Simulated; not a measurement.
## Angle-resolved view of the (001) face of SnS2 (6-atom slab)

Wanted: the bands by layer, the work function or ionisation potential, and valence spectra of the (001) face of SnS2 (6-atom slab).

Method: DFT, PBE, plane-wave PAW, default files, scalar-relativistic, in the first sound run; inputs show where later runs differ.

The database entry behind the starting cell differs from later determinations by our own check (c about 0.5 % short), so it need not match the best structure at ambient conditions.

### 1. Starting point

The structure is trigonal, space group P-3m1 (No. 164). Conventional cell: a = 3.639 Å, b = 3.639 Å, c = 5.868 Å, α = 90.00°, β = 90.00°, γ = 120.00°. Nearest to Sn lie 6 S at 2.56 Å. Nearest to S lie 3 Sn at 2.56 Å. Farther neighbours and most contacts between anions are not listed.

### 2. The crystal that the slab is cut from

The crystal itself, as given and without relaxation, is the reference for what the surface changes.

Contents of input.yaml:

```yaml
crystal:
  lattice:
    - [3.639, 0.0, 0.0]
    - [-1.8195, 3.1514664444, 0.0]
    - [0.0, 0.0, 5.868]
  atoms:
    - { symbol: Sn, position: [0.0, 0.0, 0.0] }
    - { symbol: S, position: [0.6666666667, 0.3333333333, 0.75] }
    - { symbol: S, position: [0.3333333333, 0.6666666667, 0.25] }
kpoints:
  mp_grid: { grid: [12, 12, 6] }
scf:
  occupations: { method: fermi_dirac, width: 0.02 }
  n_extra_bands: 12
hamiltonian:
  xc: pbe
  pseudopotentials: { kind: paw }
output:
  forces: true
  stress: true
  efg: { contact_densities: true }
  dos:
    projected: true
    de: 0.05
    e_range: [-30, 12]
    nscf_kmesh: { grid: [12, 12, 8] }
```

The run is started by

```console
> dft run input.yaml --threads 2 --pin off --max-ram 4096MiB --backend cpu --events-out ev --progress --plain --runs-dir out
```

Numbers of over 12 decimals in the logs are rounded to 6 here.

The program printed:

```text
scf.n_extra_bands = 12 over 13 filled bands (N_el = 26.0): the run solves 25 bands
Sn: output.efg is read without spin–orbit coupling, which moves field gradients at and beside such atoms by some per cent and up to a factor of two; PAW files take it under magnetization.noncollinear and magnetization.spin_orbit
Engine: dft, x86_64-unknown-linux-gnu
Pseudopotentials: kind: paw
Pseudopotential: Sn, paw, valence charge 14, recommended cutoff 420 eV (normal), Sn.paw
Pseudopotential: S, paw, valence charge 6, recommended cutoff 420 eV (normal), S.paw
Functional definition: PBE
  parameter kappa = 0.804
  parameter beta = 0.066725
  exchange = pbe_x(kappa = kappa, mu = beta*pi^2/3)
  correlation = pbe_c(beta = beta)
Crystal: 3 atoms, lattice volume = 67.295 Å³
Basis set: ecut = 420 eV, 1315 PW (Γ), exchange–correlation on 50×50×80 points (8 copies of the dense FFT grid, shifted against one another)
Bands: 25, of which v1, the nominal top of the filled ones, is band 13 counted from 1 (12 counted from 0)
Symmetry: 12 space group operations
Space group: P-3m1 (ITA 164), of the structure as read, at distance tolerance 4.1e-5 Å
k-points: 100 of 864
Non-local potential: Sn, projectors of the file, l = 0: 2, l = 1: 2, l = 2: 2, l = 3: 2
Non-local potential: S, projectors of the file, l = 0: 2, l = 1: 2, l = 2: 2
PAW form: soft (Blöchl's): semilocal exchange-correlation on the pseudo side does not see the compensation charge
PAW one-centre angular grid: Sn, 590 points (default); XC on 64 Gauss nodes
PAW one-centre angular grid: S, 110 points (default); XC on 64 Gauss nodes
Initial density: superposition of atomic densities (neutral atoms: chi_scale 0, normalization atom), corrected by the library's trained network
Initial wavefunctions: pseudopotential atomic-orbital guess
Functional: x = pbe(κ = 0.804, μ = 0.219515), c = pbe(β = 0.066725)
SCF iter   1: F=—  HF=-7829.400139 eV  |F-HF|=—  |Δ(HF+E_count)|=         —  Δρ=1.18e-3  dr2=6.97e-4  ethr=1.77e-3  ⟨swp⟩=6.3  Hψ=14041  notcnv=0  defer=33
preconditioner: auto → Resta (q_TF=auto, 2.328 Å⁻¹)  ε∞=2.3  [insulator: Δε(μ)=1.425 eV  Ē_g=20.340 eV  σ=0.020 eV  W_gap=1.00  n_scr=22 (ndim 8)  ℏωp=23.1 eV  f_vac=0.022  D(μ)=0.00/eV (n_scr^D=0)  ε∞_Penn≈2.3]
SCF iter   2: F=—  HF=-7829.399455 eV  |F-HF|=—  |Δ(HF+E_count)|=   6.84e-4  Δρ=6.40e-4  dr2=2.73e-4  ethr=2.68e-6  ⟨swp⟩=2.0  Hψ=4893  notcnv=0  defer=568
SCF iter   3: F=—  HF=-7829.399541 eV  |F-HF|=—  |Δ(HF+E_count)|=   8.59e-5  Δρ=2.80e-4  dr2=2.50e-5  ethr=1.05e-6  ⟨swp⟩=2.0  Hψ=3353  notcnv=0  defer=568
SCF iter   4: F=—  HF=-7829.399646 eV  |F-HF|=—  |Δ(HF+E_count)|=   1.05e-4  Δρ=1.18e-4  dr2=5.05e-6  ethr=9.63e-8  ⟨swp⟩=2.6  Hψ=3160  notcnv=0  defer=568
SCF iter   5: F=—  HF=-7829.399647 eV  |F-HF|=—  |Δ(HF+E_count)|=   2.52e-7  Δρ=2.43e-5  dr2=3.64e-7  ethr=1.94e-8  ⟨swp⟩=2.0  Hψ=2908  notcnv=0  defer=568
SCF iter   6: F=-7829.399647 eV  HF=-7829.399647 eV  |F-HF|=8.60e-9  |Δ(HF+E_count)|=   8.09e-8  Δρ=2.77e-6  dr2=1.37e-8  ethr=3.85e-10  ⟨swp⟩=9.9  Hψ=13806  notcnv=0
SCF 1 converged in 6 iterations: F = -7829.399647 eV  dr2 = 1.37e-8
  greatest PAW one-centre occupation: 0.993 electrons in one spin orbital (limit 2), on the Sn atom at site 0 (counted from 0), in its partial waves of l = 2
NSCF: frozen V_eff on 131 k-points
SCF converged after 6 iterations
Free energy (F): -7829.399647 eV
Harris-Foulkes:  -7829.399647 eV  (|F-HF|=8.60e-9)
Internal energy: -7829.399647 eV  (E = F + TS)
E sigma→0 (E₀):  -7829.399647 eV
Fermi energy:    7.372512 eV
--- Per-component energies (eV) ---
  E_band       = -116.174838
  E_kinetic    = 401.766459
  E_local      = -1579.587588  (includes V_loc(G=0)·N_el)
  E_nonlocal   = 27.149090
  E_hartree    = 839.559905
  E_xc         = -575.196790
  E_vxc        = -269.422862  (∫ρ·V_xc dr)
  E_paw        = -5343.432822  (= ΣΔE_a)
  E_vpaw       = -375.196002  (= ΣTr[D̂ρ^β])
  E_aug_tail   = 0.000003  (compensation charges beyond the density's cutoff)
  E_ewald      = -1599.657904
  E_smearing   = -0.000000  (= −TS)
  E_closure    = -0.000000  (closes the sum)
  Σ components = -7829.399647   (vs F -7829.399647, Δ=0.00e0)
--- Forces (eV/Å), atoms counted from 1 ---
  atom   1  Sn     0.00000000    -0.00000000     0.00000000
  atom   2  S      0.00000000    -0.00000000    -0.24931298
  atom   3  S     -0.00000000     0.00000000     0.24931298
  max |Σ_I F_I| component: 2.62e-31 eV/Å
--- Stress (GPa, compression-positive) ---
        4.413660       0.000000       0.000000
        0.000000       4.413660      -0.000000
        0.000000       0.000000       4.046335
  P = ⅓ Tr σ = 4.2912 GPa (42.912 kbar)
--- PAW observables at the nuclei: V_zz in 10²¹ V/m², potentials from the cell's mean, atoms counted from 1 ---
  atom   1  Sn V_zz =    +0.829421   η = 0.0000   by run symmetry: allowed
            electrostatic potential = -8169.826427 V   contact ρ = 1236307.269284 e/Å³
  atom   2  S  V_zz =    -4.525616   η = 0.0000   by run symmetry: allowed
            electrostatic potential = -1634.361090 V   contact ρ = 19771.656655 e/Å³
  atom   3  S  V_zz =    -4.525616   η = 0.0000   by run symmetry: allowed
            electrostatic potential = -1634.361090 V   contact ρ = 19771.656655 e/Å³
--- Band table (eV; the first three rows and the last of 100) ---
  k-point 0: bands = [... 9 lower, 5.9929, 6.2722, 6.2722, 6.6522, 8.6261, 10.2997, 12.0881, 12.0881, ... 8 higher]
  k-point 1: bands = [... 9 lower, 5.9644, 6.1087, 6.3133, 6.3133, 9.0221, 10.3228, 12.0194, 12.0194, ... 8 higher]
  k-point 2: bands = [... 9 lower, 5.9218, 5.9218, 6.3815, 6.3815, 9.5639, 10.3657, 11.8886, 11.8886, ... 8 higher]
  k-point 99: bands = [... 9 lower, 2.5381, 3.0287, 6.2931, 6.2931, 9.7351, 12.0172, 12.0172, 13.7540, ... 8 higher]
```

Run time: 8.9 s. Hardware: 2 threads of Intel Xeon Platinum 8259CL at 2.50GHz (Skylake/Cascade Lake), shared host; peak memory 0.52 GiB; 17 s of CPU time.

Reading the cycles: dr2 is the Hartree energy of the density residual (eV), the measure of convergence; HF is the Harris–Foulkes estimate of the energy, which meets the free energy F at convergence.

This step gave:

- free energy: -7829.3996 eV
- Fermi energy: 7.373 eV
- symmetry operations: 12
- pressure: 4.291 GPa
- gap on the k-mesh: 1.424 eV
- zero of energy: valence-band maximum
- share of occupied states in no projected shell: 0.0056 of the occupied states in the window

Recipe: projected DOS times atomic cross section and asymmetry factor (linear light, 0° from the polarisation), occupied states only, Fermi edge at 20 K, a Lorentzian width of 0.05 eV growing by 0.03 eV per eV of binding energy, and a resolution of 0.35 eV. Curves are cut 10 eV under the photon energy, above any shell that the free atom's threshold puts out of reach, or at the lower edge of the window: 22.5 eV at 60 eV, 22.5 eV at 1486.7 eV and 22.5 eV at 5950 eV. Matrix elements of the solid and inelastic losses aren't modelled, nor non-dipole terms, which matter above 3 keV.

How the area divides among the shells (%):

```
shell  60 eV  1486.7 eV  5950 eV
Sn 5s    0.3        2.2     10.2
Sn 5p    0.1        1.9      5.4
Sn 4d   91.4       81.0     59.4
 S 3s    3.2       10.2     22.8
 S 3p    5.1        4.8      2.2
```

Cross sections used, in Mb an electron:

```
shell  60 eV  1486.7 eV  5950 eV
Sn 5s  0.050     6.1e-4   4.4e-5
Sn 5p  0.028     3.7e-4   1.7e-5
Sn 4d    4.0     0.0037   5.0e-5
 S 3s   0.19     9.8e-4   3.4e-5
 S 3p   0.18     2.5e-4   2.5e-6
```

At this lattice the functional leaves a pressure of 4.3 GPa, which widens the bands against the functional's own equilibrium.

### 3. Relaxation

System of this step: SnS2. The cell holds 6 atoms: 4 S and 2 Sn. Cell: a = 3.639 Å, b = 3.639 Å, c = 21.802 Å, α = 90.0°, β = 90.0°, γ = 120.0°. It derives from SnS2. How the cell was made: stoichiometric; both faces alike. Regions: L1, 1 atom (1 S); L2, 1 atom (1 Sn); L3, 1 atom (1 S); rest, 3 atoms (2 S and 1 Sn). Vacuum lies along c.

Levels and vacuum steps follow bond lengths, so the atoms are relaxed first. 2 atoms are held to stand for the bulk.

Contents of input.yaml:

```yaml
crystal:
  lattice:
    - [3.639, 0.0, 0.0]
    - [-1.8195, 3.1514664444, 0.0]
    - [0.0, 0.0, 21.802]
  atoms:
    - { symbol: S, position: [0.666666667, 0.333333333, 0.701862214] }
    - { symbol: Sn, position: [0.0, 0.0, 0.63457481] }
    - { symbol: S, position: [0.333333333, 0.666666667, 0.567287405] }
    - { symbol: S, position: [0.666666667, 0.333333333, 0.432712595] }
    - { symbol: Sn, position: [0.0, 0.0, 0.36542519] }
    - { symbol: S, position: [0.333333333, 0.666666667, 0.298137786] }
kpoints:
  mp_grid: { grid: [6, 6, 1] }
scf:
  occupations: { method: fermi_dirac, width: 0.02 }
  n_extra_bands: 8
hamiltonian:
  xc: pbe
  pseudopotentials: { kind: paw }
output:
  forces: true
  write_potential: true
  volumetric_format: []
relax:
  f_tol: 0.03
  max_steps: 45
  constraints: [{ sites: [2, 3] }]
```

The program printed:

```text
[...]
Crystal: 6 atoms, lattice volume = 250.029 Å³
Basis set: ecut = 420 eV, 4789 PW (Γ), exchange–correlation on 50×50×300 points (8 copies of the dense FFT grid, shifted against one another)
Bands: 34, of which v1, the nominal top of the filled ones, is band 26 counted from 1 (25 counted from 0)
Symmetry: 12 space group operations
[...]
k-points: 7 of 36
[...]
SCF iter   1: F=—  HF=-15658.838861 eV  |F-HF|=—  |Δ(HF+E_count)|=         —  Δρ=1.09e-3  dr2=1.50e-2  ethr=1.77e-3  ⟨swp⟩=9.6  Hψ=1383  notcnv=0
[...]
SCF iter   6: F=-15658.836070 eV  HF=-15658.836070 eV  |F-HF|=2.17e-7  |Δ(HF+E_count)|=   6.73e-6  Δρ=9.87e-6  dr2=3.33e-7  ethr=1.15e-8  ⟨swp⟩=10.1  Hψ=2026  notcnv=0
SCF 1 converged in 6 iterations: F = -15658.836070 eV  dr2 = 3.33e-7
[...]
relax step   1: F+E_penalty+E_count = -15658.83607007 eV  Δ(F+E_penalty+E_count) = +0.000e0 eV  max|allowed force component| = 3.647e-1 eV/Å  Δτ_max = 0.0000 Å  (6 SCF iters, dr2 threshold 2.25e-5 eV, accepted)
[...]
iter 1 solved again at ethr=1.03e-4 eV; its pass at ethr=3.10e-3 eV (dr2=5.37e-2 eV) is discarded
[...]
SCF iter   6: F=-15658.834302 eV  HF=-15658.834301 eV  |F-HF|=1.11e-6  |Δ(HF+E_count)|=   7.41e-6  Δρ=3.38e-5  dr2=1.92e-6  ethr=1.60e-8  ⟨swp⟩=12.0  Hψ=1964  notcnv=0
SCF 2 converged in 6 iterations: F = -15658.834302 eV  dr2 = 1.92e-6
relax step   2: F+E_penalty+E_count = -15658.83430200 eV  Δ(F+E_penalty+E_count) = +1.768e-3 eV  max|allowed force component| = 3.762e-1 eV/Å  Δτ_max = 0.1412 Å  (6 SCF iters, dr2 threshold 8.31e-6 eV, rejected (line search))
SCF iter   1: F=—  HF=-15658.865971 eV  |F-HF|=—  |Δ(HF+E_count)|=         —  Δρ=2.82e-3  dr2=1.50e-2  ethr=2.88e-4  ⟨swp⟩=6.3  Hψ=735  notcnv=0  defer=23
[...]
SCF iter   7: F=-15658.862295 eV  HF=-15658.862295 eV  |F-HF|=9.18e-9  |Δ(HF+E_count)|=   3.11e-7  Δρ=2.19e-6  dr2=1.16e-8  ethr=1.92e-10  ⟨swp⟩=10.9  Hψ=1756  notcnv=0
SCF 3 converged in 7 iterations: F = -15658.862295 eV  dr2 = 1.16e-8
relax step   3: F+E_penalty+E_count = -15658.86229541 eV  Δ(F+E_penalty+E_count) = -2.623e-2 eV  max|allowed force component| = 1.309e-2 eV/Å  Δτ_max = 0.0660 Å  (7 SCF iters, accepted)
NSCF: frozen V_eff on 7 k-points
the band table was solved once a step of the walk had ended and its energy, with any forces and stress, was formed, with the checks that follow a solve (1352 applications of the Hamiltonian). They found nothing against the state; the energy, forces and stress were not computed again (output.eigenvalues in the input reference)
SCF converged after 7 iterations
Free energy (F): -15658.862295 eV
[...]
Internal energy: -15658.862295 eV  (E = F + TS)
E sigma→0 (E₀):  -15658.862295 eV
Fermi energy:    1.187122 eV
[...]
--- Forces (eV/Å), atoms counted from 1 ---
  atom   1  S      0.00000000    -0.00000000     0.01308855
  atom   2  Sn     0.00000000     0.00000000     0.00451235
  atom   3  S     -0.00000000     0.00000000     0.13305238
  atom   4  S      0.00000000    -0.00000000    -0.13305238
  atom   5  Sn    -0.00000000    -0.00000000    -0.00451235
  atom   6  S     -0.00000000     0.00000000    -0.01308855
  max |Σ_I F_I| component: 2.78e-17 eV/Å
--- Band table (eV; the first three rows and the last of 7) ---
  k-point 0: bands = [... 22 lower, 0.3011, 0.3011, 0.3699, 0.3699, 2.6990, 3.3268, 4.3176, 4.3414, ... 4 higher]
  k-point 1: bands = [... 22 lower, -0.5940, 0.1098, 0.3445, 0.4537, 3.3078, 3.4834, 5.0859, 5.3154, ... 4 higher]
  k-point 2: bands = [... 22 lower, -0.3904, 0.0216, 0.1420, 0.3017, 2.3599, 2.6158, 5.2571, 5.4037, ... 4 higher]
  k-point 6: bands = [... 22 lower, -0.6085, -0.6085, -0.0808, -0.0808, 2.7184, 3.2300, 6.0580, 6.0580, ... 4 higher]
--- Relaxed structure (3 steps of the walk, 2 accepted, 0 SCFs on fresh bases) ---
  F+E_penalty+E_count = -15658.86229541 eV   max|allowed force component| = 1.309e-2 eV/Å
  atoms:
    - { symbol: S, position: [0.666667, 0.333333, 0.704888] }
    - { symbol: Sn, position: [7.067503050943437e-19, 0, 0.636169] }
    - { symbol: S, position: [0.333333, 0.666667, 0.567287405] }
    - { symbol: S, position: [0.666667, 0.333333, 0.432713] }
    - { symbol: Sn, position: [-7.067503050943618e-19, 0, 0.363831] }
    - { symbol: S, position: [0.333333, 0.666667, 0.295112] }
```

Wall time 6.6 s (2 threads); peak memory 0.57 GiB.

The steps of the relaxation:

```
step  energy less that of the first step (eV)  largest force component (eV/Å)
   1                                   0.0000                          0.3647
   2                                   0.0018                          0.3762
   3                                  -0.0262                          0.0131
```

Relaxation step 2 was tried and not accepted.

Forces are held to the 12 operations that the run works with; a distortion that breaks them can't arise in this run.

The atoms that moved most (Å):

```csv
atom,dx,dy,dz,length
S1,0.000,0.000,0.066,0.066
S6,0.000,0.000,-0.066,0.066
Sn5,0.000,0.000,-0.035,0.035
Sn2,0.000,0.000,0.035,0.035
```

The relaxed structure:

```xyz
6
Lattice="3.6390 0.0000 0.0000 -1.8195 3.1515 0.0000 0.0000 0.0000 21.8020" Properties=species:S:1:pos:R:3
S     1.8195    1.0505   15.3680
Sn    0.0000    0.0000   13.8697
S     0.0000    2.1010   12.3680
S     1.8195    1.0505    9.4340
Sn    0.0000    0.0000    7.9323
S     0.0000    2.1010    6.4340
```

A gap read on the k-mesh alone can miss the band edges.

This step gave:

* free energy: -15658.8623 eV
* Fermi energy: 1.187 eV
* gap on the k-mesh: 1.453 eV
* ionisation potential, upper face: 6.656 eV
* upper vacuum level less the lowest empty level (Kohn–Sham affinity): 5.203 eV
* ionisation potential, lower face: 6.656 eV

The relaxation ends 4.4 meV an atom lower, with a largest force component of 0.013 eV/Å on the free atoms.

### 4. Bands by layer

This is the main run. States are solved along the surface zone's path and weighed by where they lie along the normal, since photoemission sees the top layers.

Contents of input.yaml:

```yaml
crystal:
  lattice:
    - [3.639, 0.0, 0.0]
    - [-1.8195, 3.1514664444, 0.0]
    - [0.0, 0.0, 21.802]
  atoms:
    - { symbol: S, position: [0.6666666667, 0.3333333333, 0.7048883799] }
    - { symbol: Sn, position: [0.0, 0.0, 0.6361686061] }
    - { symbol: S, position: [0.3333333333, 0.6666666667, 0.567287405] }
    - { symbol: S, position: [0.6666666667, 0.3333333333, 0.432712595] }
    - { symbol: Sn, position: [0.0, 0.0, 0.3638313939] }
    - { symbol: S, position: [0.3333333333, 0.6666666667, 0.2951116201] }
kpoints:
  mp_grid: { grid: [12, 12, 1] }
scf:
  occupations: { method: fermi_dirac, width: 0.02 }
  n_extra_bands: 8
hamiltonian:
  xc: pbe
  pseudopotentials: { kind: paw }
output:
  forces: true
  write_potential: true
  volumetric_format: []
  efg: { contact_densities: true }
  dos:
    projected: true
    de: 0.05
    e_range: [-30, 12]
    method: { smearing: { sigma: 0.12, scheme: gaussian } }
  eigenstates:
    kpoints:
      - [0.33333333, 0.33333333, 0.0]
      - [0.31666667, 0.31666667, 0.0]
      - [0.3, 0.3, 0.0]
      - [0.28333333, 0.28333333, 0.0]
      - [0.26666667, 0.26666667, 0.0]
      - [0.25, 0.25, 0.0]
      # [... 40 more points ...]
      - [0.36666667, 0.26666667, 0.0]
      - [0.35, 0.3, 0.0]
    e_range: [-8.0, 6.0]
    unfold:
      supercell_matrix: [[1, 0, 0], [0, 1, 0], [0, 0, 1]]
      layers:
        axis: 3
        edges: [0.114668, 0.399069, 0.449534, 0.550466, 0.600931, 0.885332]
```

The program printed:

```text
[...]
Crystal: 6 atoms, lattice volume = 250.029 Å³
Basis set: ecut = 420 eV, 4789 PW (Γ), exchange–correlation on 50×50×300 points (8 copies of the dense FFT grid, shifted against one another)
Bands: 34, of which v1, the nominal top of the filled ones, is band 26 counted from 1 (25 counted from 0)
Symmetry: 12 space group operations
[...]
k-points: 19 of 144
[...]
SCF iter   1: F=—  HF=-15658.878136 eV  |F-HF|=—  |Δ(HF+E_count)|=         —  Δρ=1.16e-3  dr2=1.57e-2  ethr=1.77e-3  ⟨swp⟩=9.8  Hψ=3854  notcnv=0  defer=2
[...]
SCF iter   7: F=-15658.875261 eV  HF=-15658.875261 eV  |F-HF|=1.64e-8  |Δ(HF+E_count)|=   3.14e-8  Δρ=3.23e-6  dr2=5.56e-8  ethr=1.92e-10  ⟨swp⟩=17.9  Hψ=5704  notcnv=0
SCF 1 converged in 7 iterations: F = -15658.875261 eV  dr2 = 5.56e-8
[...]
SCF converged after 7 iterations
Free energy (F): -15658.875261 eV
[...]
Internal energy: -15658.875261 eV  (E = F + TS)
E sigma→0 (E₀):  -15658.875261 eV
Fermi energy:    1.187793 eV
[...]
--- Forces (eV/Å), atoms counted from 1 ---
  atom   1  S      0.00000000    -0.00000000     0.01872110
  atom   2  Sn    -0.00000000     0.00000000     0.00567225
  atom   3  S      0.00000000     0.00000000     0.12689852
  atom   4  S      0.00000000    -0.00000000    -0.12689852
  atom   5  Sn    -0.00000000    -0.00000000    -0.00567225
  atom   6  S      0.00000000     0.00000000    -0.01872110
  max |Σ_I F_I| component: 6.94e-18 eV/Å
[...]
atom   1  S  V_zz =    -3.801253   η = 0.0000   by run symmetry: allowed
            electrostatic potential = -1627.440501 V   contact ρ = 19771.703919 e/Å³
  atom   2  Sn V_zz =    +0.281076   η = 0.0000   by run symmetry: allowed
            electrostatic potential = -8162.912979 V   contact ρ = 1236309.571666 e/Å³
  atom   3  S  V_zz =    -3.498654   η = 0.0000   by run symmetry: allowed
            electrostatic potential = -1627.438483 V   contact ρ = 19772.015504 e/Å³
  atom   4  S  V_zz =    -3.498654   η = 0.0000   by run symmetry: allowed
            electrostatic potential = -1627.438483 V   contact ρ = 19772.015504 e/Å³
  atom   5  Sn V_zz =    +0.281076   η = 0.0000   by run symmetry: allowed
            electrostatic potential = -8162.912979 V   contact ρ = 1236309.571666 e/Å³
  atom   6  S  V_zz =    -3.801253   η = 0.0000   by run symmetry: allowed
            electrostatic potential = -1627.440501 V   contact ρ = 19771.703919 e/Å³
--- Band table (eV; the first three rows and the last of 19) ---
  k-point 0: bands = [... 22 lower, 0.2976, 0.2976, 0.3664, 0.3664, 2.6967, 3.3244, 4.3157, 4.3396, ... 4 higher]
  k-point 1: bands = [... 22 lower, 0.0363, 0.1226, 0.3515, 0.4313, 3.0629, 3.4604, 4.7098, 4.7506, ... 4 higher]
  k-point 2: bands = [... 22 lower, -0.5969, 0.1067, 0.3410, 0.4502, 3.3054, 3.4810, 5.0841, 5.3135, ... 4 higher]
  k-point 18: bands = [... 22 lower, -0.6115, -0.6115, -0.0840, -0.0840, 2.7160, 3.2274, 6.0560, 6.0560, ... 4 higher]
```

The job ended after 15 s (2 threads; peak memory 0.66 GiB; 29 s of CPU time).

Numbers from this step:

```
free energy                                                         : -15658.8753 eV
Fermi energy                                                        : 1.188 eV
gap on the k-mesh                                                   : 1.454 eV
ionisation potential, upper face                                    : 6.661 eV
upper vacuum level less the lowest empty level (Kohn–Sham affinity) : 5.207 eV
ionisation potential, lower face                                    : 6.661 eV
```

(Part 1 of 4 ends here.)

[Logs are printed without paths, hosts, clocks, repeated set-up lines and the standing remarks that a program may print on its own settings, such as how far it seeks lower states.]

[Hosts, paths, dates, database ids (printed as entryN), source tags and the programs' standing remarks are cut or masked in the printed files.]

[Maps of the electrostatic potential energy from the program leave out the sawtooth potential of an applied field or a dipole correction, so their vacuum need not be flat; work functions include it.]
